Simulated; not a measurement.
# Magnetic state of GdMnSi from several starts

A self-consistent run ends on one state, which hangs on the start. Several orders of GdMnSi are therefore started and their energies compared.

Calculated with an electronic-structure code; PBE with U = 4.8 eV on Gd f; plane-wave spin-polarised DFT, collinear, default PAW files, self-consistent single point.

In doubt: couplings from runs with rigid moments are approximate, which bears on exchange couplings and what follows from them.

**1. The structure**

It takes space group P4/nmm (No. 129, tetragonal). Conventional cell: a = 4.016 Å, b = 4.016 Å, c = 7.160 Å, α = 90.00°, β = 90.00°, γ = 90.00°. Nearest to Gd lie 5 Si at 2.96 to 3.16 Å and 4 Mn at 3.15 Å. Nearest to Mn lie 4 Si at 2.55 Å and 4 Mn at 2.84 Å and 4 Gd at 3.15 Å. Si has 4 Mn at 2.55 Å and 5 Gd at 2.96 to 3.16 Å nearest. Farther neighbours are not listed.

**2. Order 1, typed as ferro ++++**

The density is converged from the given moments; the state reached depends on that start.

All moments start parallel, the simplest order.

Input file input.yaml:

```yaml
crystal:
  lattice:
    - [4.016, 0.0, 0.0]
    - [0.0, 4.016, 0.0]
    - [0.0, 0.0, 7.16]
  atoms:
    - { symbol: Gd, position: [0.5, 0.0, 0.661], spin: 7.0 }
    - { symbol: Gd, position: [0.0, 0.5, 0.339], spin: 7.0 }
    - { symbol: Mn, position: [0.0, 0.0, 0.0], spin: 3.5 }
    - { symbol: Mn, position: [0.5, 0.5, 0.0], spin: 3.5 }
    - { symbol: Si, position: [0.5, 0.0, 0.22] }
    - { symbol: Si, position: [0.0, 0.5, 0.78] }
magnetization:
  spin_polarized: true
kpoints:
  mp_grid: { grid: [12, 12, 6] }
hamiltonian:
  xc: pbe
  hubbard:
    sites: [{ species: Gd, l: f, u_eff: 4.8 }]
    projectors: ortho-atomic
scf:
  occupations: { method: fermi_dirac, width: 0.1 }
  lower_state_search: "off"
checkpoint:
  write: ground.run
  compress: false
  write_wavefunctions: false
  write_every: 100000
```

Started as:

```console
$ dft run input.yaml --threads 4 --pin off --max-ram 8192MiB --backend cpu --events-out ev --progress --plain --runs-dir out
```

Numbers of over 12 decimals in the logs are rounded to 6 here.

The log of the run:

```text
Engine: dft, x86_64-unknown-linux-gnu
Pseudopotentials: kind: paw
Pseudopotential: Gd, paw, valence charge 18, recommended cutoff 420 eV (normal), Gd.paw
Pseudopotential: Mn, paw, valence charge 15, recommended cutoff 420 eV (normal), Mn.paw
Pseudopotential: Si, paw, valence charge 4, recommended cutoff 420 eV (normal), Si.paw
Functional definition: PBE
  parameter kappa = 0.804
  parameter beta = 0.066725
  exchange = pbe_x(kappa = kappa, mu = beta*pi^2/3)
  correlation = pbe_c(beta = beta)
Crystal: 6 atoms, lattice volume = 115.478 Å³
Basis set: ecut = 420 eV, 2255 PW (Γ)
Bands: 57, of which v1, the nominal top of the filled ones, is band 37 counted from 1 (36 counted from 0)
Symmetry: 16 space group operations
Space group: P4/nmm (ITA 129), of the structure as read, at distance tolerance 4.9e-5 Å
Magnetic group: BNS 129.411 (UNI 1071), of the structure as read, at distance tolerance 4.9e-5 Å
k-points: 112 of 864
Non-local potential: Gd, projectors of the file, l = 0: 3, l = 1: 2, l = 2: 2, l = 3: 3
Non-local potential: Mn, projectors of the file, l = 0: 3, l = 1: 2, l = 2: 3, l = 3: 1
Non-local potential: Si, projectors of the file, l = 0: 2, l = 1: 2, l = 2: 2
PAW form: soft (Blöchl's): semilocal exchange-correlation on the pseudo side does not see the compensation charge
PAW one-centre angular grid: Gd, 590 points (default); XC on 64 Gauss nodes
PAW one-centre angular grid: Mn, 590 points (default); XC on 64 Gauss nodes
PAW one-centre angular grid: Si, 110 points (default); XC on 64 Gauss nodes
Initial density: superposition of atomic densities (chi_scale 0.1, normalization cell)
Starting moments: Σ|m| = 21 μB on 4 of 6 sites
Initial wavefunctions: pseudopotential atomic-orbital guess
Functional: x = pbe(κ = 0.804, μ = 0.219515), c = pbe(β = 0.066725)
SCF iter   1: F=—  HF=-27732.587612 eV  |F-HF|=—  |Δ(HF+E_count)|=         —  Δρ=2.35e-1 (↑1.76e-1 ↓2.35e-1)  dr2=2.34e1  dr2_m=4.37e1  M=20.438 μB ∫|m|=20.703 μB  β_m=0.30  ethr=3.10e-3  ⟨swp⟩=6.5  Hψ=47852  notcnv=0  defer=17
preconditioner: auto → Kerker (q_TF=auto, 2.533 Å⁻¹)  [metal: Δε(μ)=0.001 eV  Ē_g=10.459 eV  σ=0.100 eV  W_gap=0.00  n_scr=36 (ndim 8)  ℏωp=25.4 eV  f_vac=0.000  D(μ)=6.23/eV (n_scr^D=54)]
spin=Collinear: Kerker preconditioning applied to the charge; magnetization (m = ρ↑ − ρ↓) channel mixes plain (no charge-response kernel on spin).
SCF iter   2: F=—  HF=-27734.032212 eV  |F-HF|=—  |Δ(HF+E_count)|=    1.44e0  Δρ=1.62e-1 (↑1.44e-1 ↓1.62e-1)  dr2=4.10e0  dr2_m=2.42e1  M=20.596 μB ∫|m|=20.961 μB  β_m=0.30  ethr=3.10e-3  ⟨swp⟩=3.7  Hψ=29286  notcnv=0  defer=818
SCF iter   3: F=—  HF=-27735.310936 eV  |F-HF|=—  |Δ(HF+E_count)|=    1.28e0  Δρ=1.18e-1 (↑9.90e-2 ↓1.18e-1)  dr2=5.34e0  dr2_m=1.23e1  M=20.200 μB ∫|m|=20.616 μB  β_m=0.30  ethr=3.10e-3  ⟨swp⟩=3.1  Hψ=23077  notcnv=0  defer=788
SCF iter   4: F=—  HF=-27735.626344 eV  |F-HF|=—  |Δ(HF+E_count)|=   3.15e-1  Δρ=7.99e-2 (↑7.89e-2 ↓7.99e-2)  dr2=2.28e-1  dr2_m=6.66e0  M=20.431 μB ∫|m|=20.884 μB  β_m=0.30  ethr=3.10e-3  ⟨swp⟩=3.2  Hψ=21108  notcnv=0  defer=806
SCF iter   5: F=—  HF=-27736.003337 eV  |F-HF|=—  |Δ(HF+E_count)|=   3.77e-1  Δρ=5.81e-2 (↑5.81e-2 ↓5.62e-2)  dr2=1.59e-2  dr2_m=3.45e0  M=20.392 μB ∫|m|=20.870 μB  β_m=0.30  ethr=3.07e-4  ⟨swp⟩=2.8  Hψ=24223  notcnv=0  defer=806
SCF iter   6: F=—  HF=-27736.250228 eV  |F-HF|=—  |Δ(HF+E_count)|=   2.47e-1  Δρ=4.13e-2 (↑4.13e-2 ↓3.99e-2)  dr2=8.77e-3  dr2_m=1.75e0  M=20.277 μB ∫|m|=20.781 μB  β_m=0.30  ethr=2.16e-5  ⟨swp⟩=2.5  Hψ=23022  notcnv=0  defer=806
SCF iter   7: F=—  HF=-27736.368947 eV  |F-HF|=—  |Δ(HF+E_count)|=   1.19e-1  Δρ=3.00e-2 (↑3.00e-2 ↓2.89e-2)  dr2=3.41e-3  dr2_m=9.17e-1  M=20.147 μB ∫|m|=20.675 μB  β_m=0.30  ethr=1.19e-5  ⟨swp⟩=2.5  Hψ=21939  notcnv=0  defer=806
SCF iter   8: F=—  HF=-27736.435716 eV  |F-HF|=—  |Δ(HF+E_count)|=   6.68e-2  Δρ=2.16e-2 (↑2.16e-2 ↓2.13e-2)  dr2=4.93e-3  dr2_m=4.86e-1  M=20.047 μB ∫|m|=20.590 μB  β_m=0.30  ethr=4.60e-6  ⟨swp⟩=2.0  Hψ=19565  notcnv=0  defer=806
Mixer restart at iter 8: flushing history
spin-set hold released at iteration 8 (site moments contracting): the magnetisation degrees of freedom join the quasi-Newton model from the next iteration; the mixer history was flushed
SCF iter   9: F=—  HF=-27736.474623 eV  |F-HF|=—  |Δ(HF+E_count)|=   3.89e-2  Δρ=1.59e-2 (↑1.59e-2 ↓1.54e-2)  dr2=3.05e-3  dr2_m=2.61e-1  M=19.969 μB ∫|m|=20.523 μB  β_m=0.65  ethr=4.60e-6  ⟨swp⟩=2.0  Hψ=21668  notcnv=0  defer=806
[...]
SCF iter  14: F=—  HF=-27736.532926 eV  |F-HF|=—  |Δ(HF+E_count)|=   2.54e-4  Δρ=2.23e-4 (↑6.81e-5 ↓2.23e-4)  dr2=1.30e-4  dr2_m=1.23e-5  M=19.545 μB ∫|m|=20.108 μB  β_m=0.83  ethr=1.65e-6  ⟨swp⟩=2.0  Hψ=18643  notcnv=0  defer=762
SCF iter  15: F=—  HF=-27736.532916 eV  |F-HF|=—  |Δ(HF+E_count)|=   9.81e-6  Δρ=4.44e-5 (↑1.92e-5 ↓4.44e-5)  dr2=6.23e-6  dr2_m=3.94e-7  M=19.543 μB ∫|m|=20.105 μB  β_m=0.92  ethr=1.76e-7  ⟨swp⟩=1.5  Hψ=14615  notcnv=0  defer=762
SCF iter  16: F=—  HF=-27736.532915 eV  |F-HF|=—  |Δ(HF+E_count)|=   1.41e-6  Δρ=8.54e-6 (↑7.02e-6 ↓8.54e-6)  dr2=2.63e-7  dr2_m=2.90e-8  M=19.544 μB ∫|m|=20.106 μB  β_m=0.96  ethr=8.42e-9  ⟨swp⟩=2.5  Hψ=17922  notcnv=0  defer=762
iter 17 met the thresholds in force, and the SCF goes on: an eigenvalue changes by 0.86 meV, over its tolerance of 0.50 meV (output.eigenvalues, Limitations)
SCF iter  17: F=-27736.532915 eV  HF=-27736.532915 eV  |F-HF|=2.92e-8  |Δ(HF+E_count)|=   1.45e-7  Δρ=2.76e-6 (↑2.29e-6 ↓2.76e-6)  dr2=4.55e-8  dr2_m=1.54e-9  M=19.544 μB ∫|m|=20.106 μB  β_m=0.98  ethr=1.35e-10  ⟨swp⟩=3.0  Hψ=30288  notcnv=0
iter 18 met the thresholds in force, and the SCF goes on: an eigenvalue changes by 0.71 meV, over its tolerance of 0.50 meV (output.eigenvalues, Limitations)
SCF iter  18: F=-27736.532915 eV  HF=-27736.532915 eV  |F-HF|=2.21e-8  |Δ(HF+E_count)|=   1.67e-8  Δρ=2.11e-6 (↑2.11e-6 ↓1.75e-6)  dr2=2.40e-8  dr2_m=3.12e-10  M=19.544 μB ∫|m|=20.106 μB  β_m=1.00  ethr=6.15e-11  ⟨swp⟩=1.1  Hψ=28902  notcnv=0
Mixer restart at iter 18: flushing history
SCF iter  19: F=-27736.532910 eV  HF=-27736.532915 eV  |F-HF|=5.41e-6  |Δ(HF+E_count)|=   3.31e-7  Δρ=2.85e-5 (↑2.12e-5 ↓2.85e-5)  dr2=5.62e-6  dr2_m=2.04e-8  M=19.545 μB ∫|m|=20.107 μB  β_m=1.00  ethr=3.24e-11  ⟨swp⟩=3.0  Hψ=22748  notcnv=0  defer=762  κ⁻¹=1.0e0(r=1)
SCF iter  20: F=-27736.532915 eV  HF=-27736.532915 eV  |F-HF|=1.74e-9  |Δ(HF+E_count)|=   3.30e-7  Δρ=9.17e-7 (↑9.17e-7 ↓5.23e-7)  dr2=2.27e-9  dr2_m=1.23e-10  M=19.544 μB ∫|m|=20.106 μB  ethr=3.24e-11  ⟨swp⟩=1.0  Hψ=36142  notcnv=0
SCF 1 converged in 20 iterations: F = -27736.532915 eV  dr2 = 2.27e-9
  greatest PAW one-centre occupation: 1.000 electrons in one spin orbital (limit 2), on the Mn atom at site 3 (counted from 0), in its partial waves of l = 1
SCF converged after 20 iterations
an eigenvalue changed by more than its tolerance at an iteration that met the thresholds in force, so the SCF went on 2 times, its first undamped step at iteration 18: the last check found none over its tolerance
Magnetization: 19.5441 μB (46.7721 up, 27.2279 down)
Absolute magnetization: 20.1067 μB (∫|ρ↑−ρ↓|, with the PAW one-centre terms)
Spin contamination: 0.1942 ħ² per cell (⟨S²⟩ above its minimum at these occupations)
Per-site moments (μB) at R_I (Å): [(7.153385, 1.222984), (7.153385, 1.222984), (2.258080, 1.052750), (2.258080, 1.052750), (-0.104903, 1.052750), (-0.104903, 1.052750)]
Free energy (F): -27736.532915 eV
Harris-Foulkes:  -27736.532915 eV  (|F-HF|=1.74e-9)
Internal energy: -27736.357018 eV  (E = F + TS)
E sigma→0 (E₀):  -27736.444967 eV
Entropy (-TS):   -0.175897 eV (-29.316 meV/atom)
Fermi energy:    13.075589 eV
--- Per-component energies (eV) ---
  E_band       = -523.000006
  E_kinetic    = 1503.389808
  E_local      = -9014.148272  (includes V_loc(G=0)·N_el)
  E_nonlocal   = 1102.710456
  E_hartree    = 3809.974049
  E_xc         = -808.719715
  E_vxc        = -896.123339  (∫ρ·V_xc dr)
  E_hubbard    = 0.166616  (on-site DFT+U / exact-exchange correction)
  E_vhub       = -33.362318  (the Hubbard potential's part of the band-sum identity)
  E_paw        = -16520.167338  (= ΣΔE_a)
  E_vpaw       = -805.416880  (= ΣTr[D̂ρ^β])
  E_aug_tail   = -0.000006  (compensation charges beyond the density's cutoff)
  E_ewald      = -7809.562616
  E_smearing   = -0.175897  (= −TS)
  E_closure    = 0.000000  (closes the sum)
  Σ components = -27736.532915   (vs F -27736.532915, Δ=0.00e0)
Occupation matrices written to <dir>
```

Run time: 13 s. Hardware: 4 threads of AMD EPYC 9R45, shared host; peak memory 1.5 GiB.

Site moment by atom:

```csv
atom,site moment (μB)
Gd1,7.15
Gd2,7.15
Mn3,2.26
Mn4,2.26
Si5,-0.10
Si6,-0.10
```

The run ends ferromagnetic, with moments up to 7.15 μB.

**3. Start 2: antiferro +−+−**

Opposed moments come next; the k mesh has the same density, so that energies compare.

input.yaml, the sections that differ from step 2:

```yaml
crystal:
  lattice:
    - [4.016, 0.0, 0.0]
    - [0.0, 4.016, 0.0]
    - [0.0, 0.0, 7.16]
  atoms:
    - { symbol: Gd, position: [0.5, 0.0, 0.661], spin: 7.0 }
    - { symbol: Gd, position: [0.0, 0.5, 0.339], spin: -7.0 }
    - { symbol: Mn, position: [0.0, 0.0, 0.0], spin: 3.5 }
    - { symbol: Mn, position: [0.5, 0.5, 0.0], spin: -3.5 }
    - { symbol: Si, position: [0.5, 0.0, 0.22] }
    - { symbol: Si, position: [0.0, 0.5, 0.78] }
# magnetization, kpoints, hamiltonian, scf, checkpoint: as in step 2
```

The log of the run:

```text
[...]
Crystal: 6 atoms, lattice volume = 115.478 Å³
Basis set: ecut = 420 eV, 2255 PW (Γ)
Bands: 57, of which v1, the nominal top of the filled ones, is band 37 counted from 1 (36 counted from 0)
Symmetry: 4 space group operations
[...]
k-points: 196 of 864 (time reversal used)
[...]
Starting moments: Σ|m| = 21 μB on 4 of 6 sites
Starting magnetic order: antiferromagnet; an inversion exchanges its spin sublattices: spin-degenerate at every k-point
[...]
SCF iter   1: F=—  HF=-27732.963980 eV  |F-HF|=—  |Δ(HF+E_count)|=         —  Δρ=2.08e-1 (↑2.08e-1 ↓2.08e-1)  dr2=2.21e1  dr2_m=4.38e1  M=0.000 μB ∫|m|=20.340 μB  β_m=0.30  ethr=3.10e-3  ⟨swp⟩=5.2  Hψ=81836  notcnv=0  defer=789
[...]
SCF iter  21: F=-27736.598550 eV  HF=-27736.598550 eV  |F-HF|=2.43e-8  |Δ(HF+E_count)|=   4.16e-7  Δρ=2.02e-6 (↑1.47e-6 ↓2.02e-6)  dr2=2.69e-8  dr2_m=3.59e-10  M=0.000 μB ∫|m|=20.972 μB  ethr=3.45e-11  ⟨swp⟩=1.0  Hψ=62279  notcnv=0
SCF 1 converged in 21 iterations: F = -27736.598550 eV  dr2 = 2.69e-8
[...]
SCF converged after 21 iterations
[...]
Magnetization: 0.0001 μB (37.0001 up, 36.9999 down)
Absolute magnetization: 20.9740 μB (∫|ρ↑−ρ↓|, with the PAW one-centre terms)
[...]
Per-site moments (μB) at R_I (Å): [(7.095129, 1.222984), (-7.095088, 1.222984), (2.874709, 1.052750), (-2.874666, 1.052750), (0.014826, 1.052750), (-0.014844, 1.052750)]
Free energy (F): -27736.598550 eV
[...]
Internal energy: -27736.378500 eV  (E = F + TS)
E sigma→0 (E₀):  -27736.488525 eV
Entropy (-TS):   -0.220050 eV (-36.675 meV/atom)
Fermi energy:    13.185262 eV
[...]
Occupation matrices written to <dir>
```

The job ended after 38 s (4 threads; peak memory 2.4 GiB; 2.5 min of CPU time).

Site moment by atom:

```csv
atom,site moment (μB)
Gd1,7.10
Gd2,-7.10
Mn3,2.87
Mn4,-2.87
Si5,0.01
Si6,-0.01
```

The run ends antiferromagnetic, with moments up to 7.10 μB, 10.9 meV an atom below the first run in free energy.

**4. Order 3, typed as antiferro q=(1/2,1/2,0) +−+−+−+−**

Wavevectors q are in fractions of the reciprocal vectors of the first cell as typed.

The cell is doubled to 12 atoms to hold this order.

input.yaml, the sections that differ from step 3:

```yaml
crystal:
  lattice:
    - [8.032, 0.0, 0.0]
    - [4.016, 4.016, 0.0]
    - [0.0, 0.0, 7.16]
  atoms:
    - { symbol: Gd, position: [0.25, 0.0, 0.661], spin: 7.0 }
    - { symbol: Gd, position: [0.75, 0.0, 0.661], spin: -7.0 }
    - { symbol: Gd, position: [0.75, 0.5, 0.339], spin: 7.0 }
    - { symbol: Gd, position: [0.25, 0.5, 0.339], spin: -7.0 }
    - { symbol: Mn, position: [0.0, 0.0, 0.0], spin: 3.5 }
    - { symbol: Mn, position: [0.5, 0.0, 0.0], spin: -3.5 }
    - { symbol: Mn, position: [0.0, 0.5, 0.0], spin: 3.5 }
    - { symbol: Mn, position: [0.5, 0.5, 0.0], spin: -3.5 }
    - { symbol: Si, position: [0.25, 0.0, 0.22] }
    - { symbol: Si, position: [0.75, 0.0, 0.22] }
    - { symbol: Si, position: [0.75, 0.5, 0.78] }
    - { symbol: Si, position: [0.25, 0.5, 0.78] }
kpoints:
  mp_grid: { grid: [6, 12, 6] }
# magnetization, hamiltonian, scf, checkpoint: as in step 3
```

The log of the run:

```text
[...]
Crystal: 12 atoms, lattice volume = 230.957 Å³
Basis set: ecut = 420 eV, 4523 PW (Γ)
Bands: 114, of which v1, the nominal top of the filled ones, is band 74 counted from 1 (73 counted from 0)
[... 1 set-up line as in the run before ...]
[...]
k-points: 134 of 432
[...]
Starting moments: Σ|m| = 42 μB on 8 of 12 sites
[...]
Free energy (F): -55472.947677 eV
[...]
Internal energy: -55472.568300 eV  (E = F + TS)
E sigma→0 (E₀):  -55472.757989 eV
Entropy (-TS):   -0.379377 eV (-31.615 meV/atom)
Fermi energy:    13.134923 eV
[...]
Occupation matrices written to <dir>
[key lines of the parts left out:]
SCF converged after 17 iterations
Magnetization: 0.0000 μB (74.0000 up, 74.0000 down)
```

Run time: 28 s. Hardware: 4 threads; peak memory 5.1 GiB; 1.8 min of CPU time.

Site moment by atom:

| atom | site moment (μB) |
| --- | --- |
| Gd1 | 7.11 |
| Gd2 | -7.11 |
| Gd3 | 7.11 |
| Gd4 | -7.11 |
| Mn5 | 2.64 |
| Mn6 | -2.64 |
| Mn7 | 2.64 |
| Mn8 | -2.64 |
| Si9 | -0.01 |
| Si10 | 0.01 |
| Si11 | -0.01 |
| Si12 | 0.01 |

The run ends antiferromagnetic, with moments up to 7.11 μB, 9.85 meV an atom above the first run in free energy.

**5. Start 4: antiferro q=(0,1/2,1/2) +−+−−++−**

A self-consistent run from these starting moments shows which magnetic state they lead to.

The cell is doubled to 12 atoms to hold this order.

This run holds the same structure in another cell (a 8.032 → 4.016 Å, b 5.679 → 8.032 Å, c 7.160 → 8.209 Å, α 90.0 → 60.7°, γ 45.0 → 90.0°).

input.yaml, the sections that differ from step 4:

```yaml
crystal:
  lattice:
    - [4.016, 0.0, 0.0]
    - [0.0, 8.032, 0.0]
    - [0.0, 4.016, 7.16]
  atoms:
    - { symbol: Gd, position: [0.5, 0.6695, 0.661], spin: 7.0 }
    - { symbol: Gd, position: [0.5, 0.1695, 0.661], spin: -7.0 }
    - { symbol: Gd, position: [0.0, 0.0805, 0.339], spin: 7.0 }
    - { symbol: Gd, position: [0.0, 0.5805, 0.339], spin: -7.0 }
    - { symbol: Mn, position: [0.0, 0.0, 0.0], spin: -3.5 }
    - { symbol: Mn, position: [0.0, 0.5, 0.0], spin: 3.5 }
    - { symbol: Mn, position: [0.5, 0.25, 0.0], spin: 3.5 }
    - { symbol: Mn, position: [0.5, 0.75, 0.0], spin: -3.5 }
    - { symbol: Si, position: [0.5, 0.89, 0.22] }
    - { symbol: Si, position: [0.5, 0.39, 0.22] }
    - { symbol: Si, position: [0.0, 0.86, 0.78] }
    - { symbol: Si, position: [0.0, 0.36, 0.78] }
kpoints:
  mp_grid: { grid: [11, 6, 6] }
# magnetization, hamiltonian, scf, checkpoint: as in step 4
```

The log of the run:

```text
[...]
Crystal: 12 atoms, lattice volume = 230.957 Å³
Basis set: ecut = 420 eV, 4527 PW (Γ)
Bands: 114, of which v1, the nominal top of the filled ones, is band 74 counted from 1 (73 counted from 0)
[... 1 set-up line as in the run before ...]
[...]
k-points: 120 of 396
[...]
Starting moments: Σ|m| = 42 μB on 8 of 12 sites
[...]
Free energy (F): -55473.096286 eV
[...]
Internal energy: -55472.722099 eV  (E = F + TS)
E sigma→0 (E₀):  -55472.909193 eV
Entropy (-TS):   -0.374187 eV (-31.182 meV/atom)
Fermi energy:    13.124799 eV
[...]
Occupation matrices written to <dir>
[key lines of the parts left out:]
SCF converged after 17 iterations
Magnetization: 0.0000 μB (74.0000 up, 74.0000 down)
```

It took 26 s on 4 threads; peak memory 4.7 GiB; 1.7 min of CPU time.

The run ends antiferromagnetic, with moments up to 7.09 μB, 2.54 meV an atom below the first run in free energy.

**6. The states side by side**

Lowest of the starts tried; no proof of the ground state. Ranking, by row:

```csv
typed order,final state,order kept,energy over the lowest (meV an atom),energy (meV a magnetic atom),largest moment (μB),net moment (μB a cell),atoms
antiferro +-+-,antiferromagnetic,yes,0,0,7.095,0,6
"antiferro q=(0,1/2,1/2) +-+--++-",antiferromagnetic,yes,8.401,12.6,7.089,0,12
ferro ++++,ferromagnetic,yes,10.94,16.41,7.153,19.54,6
"antiferro q=(1/2,1/2,0) +-+-+-+-",antiferromagnetic,yes,20.79,31.18,7.109,0,12
```

**7. Do the couplings give these energies?**

Couplings from a run on the lowest state (rigid moments), the nearest shells, then any above a tenth of the largest J:

```
 pair  distance (Å)  mean J (meV)  range within the shell (meV)
Mn–Mn          2.84         -2.66                             0
Gd–Mn          3.15         -1.39                           5.7
Gd–Gd          3.66          2.19                             0
Gd–Gd          4.02          1.48                           1.0
Mn–Mn          4.02          2.25                         0.037
Gd–Mn          5.10       -0.0804                          0.51
Gd–Mn          5.14         0.388                          0.13
Gd–Gd          5.62         0.131                             0
Gd–Gd          5.68         0.555                             0
Mn–Mn          5.68          1.57                             0
Mn–Mn          6.35         0.549                          0.50
Mn–Mn          7.16         -1.42                             0
Mn–Mn          8.52         0.647                             0
```

With E = −Σ J e·e over ordered pairs, summed pair by pair out to 8.63 Å, the orders cost (meV a magnetic atom):

| typed order | self-consistent | from the couplings |
| --- | --- | --- |
| antiferro +-+- | 0.0 | 0.0 |
| antiferro q=(0,1/2,1/2) +-+--++- | 12.6 | 22.5 |
| ferro ++++ | 16.4 | 9.9 |
| antiferro q=(1/2,1/2,0) +-+-+-+- | 31.2 | 25.0 |

**8. Summary of results**

| Property | Result |
| --- | --- |
| lowest state found | antiferromagnetic (typed antiferro +−+−) |
| largest site moment in that state | 7.10 μB |
| net moment a cell in that state | 0 μB |
| next state | antiferromagnetic, 12.6 meV a magnetic atom higher |

In words: Of the runs that finished, the antiferromagnetic state from the start «antiferro +−+−» lies lowest, with moments up to 7.10 μB, 13 meV a magnetic atom below the next, another antiferromagnetic state. A coupling run on the lowest state with moments reads a negative rotation (-72 meV a cell at q = (0.00, 0.00, -0.50) of its cell, a point of a coarse mesh), so another order, collinear or not, may lie lower; for orders in the ranking the self-consistent energies outweigh this reading. The couplings rank the orders otherwise than the self-consistent runs; why was not tested. These are free energies at a smearing of 0.1 eV; extrapolated to zero width the step to the next state is 8.48 meV a magnetic atom.

**Limits.** The k meshes of the cells are not all equivalent, which blurs small differences. Only free energies at a smearing of 0.1 eV are compared; with states at the Fermi level the differences shift at zero width. Only 4 distinct end states were reached, which is no proof of the ground state: further patterns and wavevectors are not in the ranking. The cell is a database entry; whether it is the phase that this substance takes at low temperature was not checked, so the results belong to this structure alone. The program's own search for lower states was off in the run that this rests on. The 4f shell is half filled, so it carries no orbital moment to first order.

[Logs and program files are shortened in this print: banners, set-up blocks, solver, clock and traceback lines can be left out without a mark of their own.]

[Logs are printed without paths, hosts, clocks, repeated set-up lines and the standing remarks that a program may print on its own settings, such as how far it seeks lower states.]

[Hosts, paths, dates, database ids (printed as entryN), source tags and the programs' standing remarks are cut or masked in the printed files.]

[Where a cell is said to come from a database of computed structures, the database is the Materials Project.]
